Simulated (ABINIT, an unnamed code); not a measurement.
# WO3 (Pm-3m): G0W0 with ABINIT, start to end, part 3 of 3

How does a plane-wave GW calculation on WO3 (Pm-3m) run from the first input to the gap?

ABINIT 10.8.3; LDA and many-body steps on it, plane waves. Known limits of the many-body steps: not at the basis limit; no spin-orbit coupling; coarse k mesh.

So far. Step 4 (Empty states on the mesh, 4×4×4 mesh, 47 bands): On this mesh the gap is 0.537 eV. Step 5 (Screening, 4×4×4 mesh, 43 bands, screening to 98 eV): Local fields lower ε∞ by 4 %. On a Γ-centred mesh this coarse the value itself is usually too large, while a short band sum pulls it down.

## 6. Self-energy, 4×4×4 mesh, 43 bands, screening to 98 eV

The self-energy is evaluated for the states that the input lists, and the levels follow from it, in one-shot runs by the linearised quasiparticle equation.

This step: G0W0 on LDA, plane waves, norm-conserving pseudopotentials.

run.abi

```
acell 3*1.0 Angstrom
rprim 
  3.806204750000 0.000000000000 0.000000000000
  0.000000000000 3.806204750000 0.000000000000
  0.000000000000 0.000000000000 3.806204750000
ntypat 2
znucl 74 8
natom 4
typat 1 2 2 2
xred 
  0.000000000000 0.000000000000 0.000000000000
  0.000000000000 0.000000000000 0.500000000000
  0.000000000000 0.500000000000 0.000000000000
  0.500000000000 0.000000000000 0.000000000000
pp_dirpath "pseudos"
pseudos "W.upf, O.upf"
ecut 36
ngkpt 4 4 4
nshiftk 1
shiftk 0 0 0
kptopt 1
chksymbreak 0
istwfk *1
occopt 1
irdwfk 1
optdriver 4
nband 43
gwcalctyp 0
ecutsigx 36
symsigma 1
nkptgw 2
kptgw 
  0.5000000000 0.5000000000 0.5000000000
  0.0000000000 0.0000000000 0.0000000000
bdgw 
  14 19
  14 19
ecuteps 3.6
irdscr 1
ppmodel 1
indata_prefix "in"
outdata_prefix "out"
tmpdata_prefix "tmp"
```

Command:

```console
> OMP_NUM_THREADS=1 mpirun -n 4 abinit run.abi > log
```

Numbers of over 12 decimals in the logs are rounded to 6 here.

The program printed:

```text
.Version 10.8.3 of ABINIT. v10.8.2 released Aug 2026.

 Symmetries : space group Pm -3 m (#221); Bravais cP (primitive cubic)
[... echo of the input left out ...]
== DATASET  1 ==================================================================
-   mpi_nproc: 4, omp_nthreads: 1 (-1 if OMP is not activated)

--- !DatasetInfo
iteration_state: {dtset: 1, }
dimensions: {natom: 4, nkpt: 10, mband: 43, nsppol: 1, nspinor: 1, nspden: 1, mpw: 3887, }
cutoff_energies: {ecut:  36.0, pawecutdg:  -1.0, }
electrons: {nelect:   3.20000000E+01, charge:   0.00000000E+00, occopt:   1.00000000E+00, tsmear:   1.00000000E-02, }

 SIGMA: Calculation of the GW corrections

 Based on a program developped by R.W. Godby, V. Olevano, G. Onida, and L. Reining.
 Incorporated in ABINIT by V. Olevano, G.-M. Rignanese, and M. Torrent.
.Using double precision arithmetic ; gwpc =  8

[... cell and pseudopotentials left out ...]
--------------------------------------------------------------------------------

 ==== K-mesh for the wavefunctions ====
 Number of points in the irreducible wedge :    10
[... list of points left out ...]
 Together with 48 symmetry operations and time-reversal symmetry
 yields    64 points in the full Brillouin Zone.

 ==== Q-mesh for screening function ====
 Number of points in the irreducible wedge :    10
[... list of points left out ...]
 Together with 48 symmetry operations and time-reversal symmetry
 yields    64 points in the full Brillouin Zone.

 vcoul_init : cutoff-mode = AUXILIARY_FUNCTION
 q-points for optical limit:   1
     1)      0.000010    0.000020    0.000030
 setmesh: FFT mesh size selected  =    40x   40x   40
          total number of points  =        64000

 Number of electrons calculated from density =   32.0000; Expected =   32.0000
 average of density, n =  0.085996
 r_s =    1.4054
 omega_plasma =   28.2875 [eV]

 === KS Band Gaps ===
  >>>> For spin  1
   Minimum direct gap =   1.6020 [eV], located at k-point      :   0.0000  0.0000  0.0000
   Fundamental gap    =   0.5376 [eV], Top of valence bands at :   0.5000  0.5000  0.5000
                                       Bottom of conduction at :   0.0000  0.0000  0.0000
 SIGMA fundamental parameters:
 PLASMON POLE MODEL  1
 number of plane-waves for SigmaX                 3887
 number of plane-waves for SigmaC and W            123
 number of plane-waves for wavefunctions          3887
 number of bands                                    43
 number of independent spin polarizations            1
 number of spinorial components                      1
 number of k-points in IBZ                          10
 number of q-points in IBZ                          10
 number of symmetry operations                      48
 number of k-points in BZ                           64
 number of q-points in BZ                           64
 number of frequencies for dSigma/dE                 9
 frequency step for dSigma/dE [eV]                0.25
 number of omega for Sigma on real axis              0
 max omega for Sigma on real axis  [eV]           0.00
 zcut for avoiding poles [eV]                     0.10

 EPSILON^-1 parameters (SCR file):
 dimension of the eps^-1 matrix on file            123
 dimension of the eps^-1 matrix used               123
 number of plane-waves for wavefunctions          3887
 number of bands                                    43
 number of q-points in IBZ                          10
 number of frequencies                               2
 number of real frequencies                          1
 number of imag frequencies                          1

 matrix elements of self-energy operator (all in [eV])

 Perturbative Calculation

--- !SelfEnergy_ee
iteration_state: {dtset: 1, }
kpoint     : [   0.500,    0.500,    0.500, ]
spin       : 1
KS_gap     :    5.462
QP_gap     :    6.902
Delta_QP_KS:    1.440
data: !SigmaeeData |
     Band     E0 <VxcDFT>   SigX SigC(E0)      Z dSigC/dE  Sig(E)    E-E0       E
       14   3.469 -20.303 -25.341   5.615   0.744  -0.345 -19.874   0.429   3.898
       15   3.469 -20.303 -25.341   5.615   0.744  -0.345 -19.874   0.429   3.898
       16   3.469 -20.303 -25.341   5.615   0.744  -0.345 -19.874   0.429   3.898
       17   8.931 -19.316 -12.406  -4.484   0.770  -0.298 -17.447   1.869  10.800
       18   8.931 -19.316 -12.406  -4.484   0.770  -0.298 -17.447   1.869  10.800
       19   8.931 -19.316 -12.406  -4.484   0.770  -0.298 -17.447   1.869  10.800

--- !SelfEnergy_ee
iteration_state: {dtset: 1, }
kpoint     : [   0.000,    0.000,    0.000, ]
spin       : 1
KS_gap     :    1.602
QP_gap     :    2.819
Delta_QP_KS:    1.217
data: !SigmaeeData |
     Band     E0 <VxcDFT>   SigX SigC(E0)      Z dSigC/dE  Sig(E)    E-E0       E
       14   2.405 -20.293 -25.248   5.446   0.753  -0.329 -19.924   0.370   2.774
       15   2.405 -20.293 -25.248   5.446   0.753  -0.329 -19.924   0.370   2.774
       16   2.405 -20.293 -25.248   5.446   0.753  -0.329 -19.924   0.370   2.774
       17   4.007 -16.564 -11.423  -3.170   0.805  -0.242 -14.977   1.587   5.593
       18   4.007 -16.564 -11.423  -3.170   0.805  -0.242 -14.977   1.587   5.593
       19   4.007 -16.564 -11.423  -3.170   0.805  -0.242 -14.977   1.587   5.593

== END DATASET(S) ==============================================================
================================================================================

 -outvars: echo values of variables after computation  --------
           etotal      0.0000000000E+00
            nband          43
             nkpt          10
          spgroup         221
 [... the other variables as echoed above ...]

 Calculation completed.
```

This step gave:

- G0W0 gap on the points computed: 1.695 eV
- starting gap on the mesh: 0.5374 eV
- k of the valence top: 0.5, 0.5, 0.5
- k of the conduction bottom: 0, 0, 0
- Z at the valence top: 0.744
- Z at the conduction bottom: 0.805
- least direct G0W0 gap on the computed points: 2.819 eV

The gap on the mesh goes from 0.54 eV to 1.69 eV, a correction of +1.16 eV.

Limits: finite bands, cutoff and mesh; no spin-orbit coupling; coarse k mesh. v1 is the top filled band, c1 the lowest empty one. Levels before and after the correction, in eV, zero at the valence-band top of each column:

|  | conduction bottom | valence top |
| --- | --- | --- |
| Kohn-Sham | 0.54 | 0.00 |
| G0W0 | 1.70 | 0.00 |

|  | level | energy (eV) |
| --- | --- | --- |
| Kohn-Sham | (0.5 0.5 0.5) v3-v1 | 0.000 |
| Kohn-Sham | (0.5 0.5 0.5) c1-c3 | 5.462 |
| Kohn-Sham | Γ v3-v1 | -1.065 |
| Kohn-Sham | Γ c1-c3 | 0.537 |
| G0W0 | (0.5 0.5 0.5) v3-v1 | 0.000 |
| G0W0 | (0.5 0.5 0.5) c1-c3 | 6.902 |
| G0W0 | Γ v3-v1 | -1.124 |
| G0W0 | Γ c1-c3 | 1.695 |

## 8. What came out

| Property | Result |
| --- | --- |
| LDA gap | 0.54 eV, indirect |
| G0W0 gap on the mesh | 1.69 eV |
| GW settings | 4×4×4 mesh, 43 bands, screening to 98 eV, Godby-Needs plasmon pole |
| known limits | not at the basis limit; no spin-orbit coupling; coarse k mesh |

What this shows: G0W0 moves the gap on the mesh from 0.54 eV to 1.69 eV (+1.16 eV), with Z of 0.74 and 0.81 at the edges. Local fields lower the RPA ε∞ on this mesh from 17.21 to 16.54; a Γ-centred mesh this coarse tends to raise both, most where the direct gap is narrow, while a short band sum lowers them. Only 2 of the mesh's irreducible points were corrected, so a valley elsewhere could overtake. Bands and cutoff are finite, so the gap is not at the basis limit. The miss can reach some tenths of an eV and take either sign; the mesh is an error of its own. In the G0W0 run levels were corrected at 2 k points alone, so a gap called «on the mesh» is the least over those, and an edge elsewhere would be missed. The 4×4×4 mesh is coarse for this cell, which bears on the long-range parts of exchange and screening. The many-body steps are scalar-relativistic: spin-orbit coupling is not in them.

[Paths, hosts, dates, memory and timing lines, banners, echoed tables and standing remarks are left out of the program output.]

[Logs are printed without paths, hosts, clocks, repeated set-up lines and the standing remarks that a program may print on its own settings, such as how far it seeks lower states.]

[Runs of the session that timed out or met a known fault of the program may be left out.]

[Hosts, paths, dates, database ids (printed as entryN), source tags and the programs' standing remarks are cut or masked in the printed files.]

[G0W0 gaps are taken among the corrected bands and points alone; a level outside them can change the order at an edge.]

[Where the unnamed code stands beside ABINIT at settings called matched, ABINIT's density can come from a denser mesh and the files from another edition; pairs whose starting gaps differed by over 0.03 eV were left out, so agreement reads better than it is.]
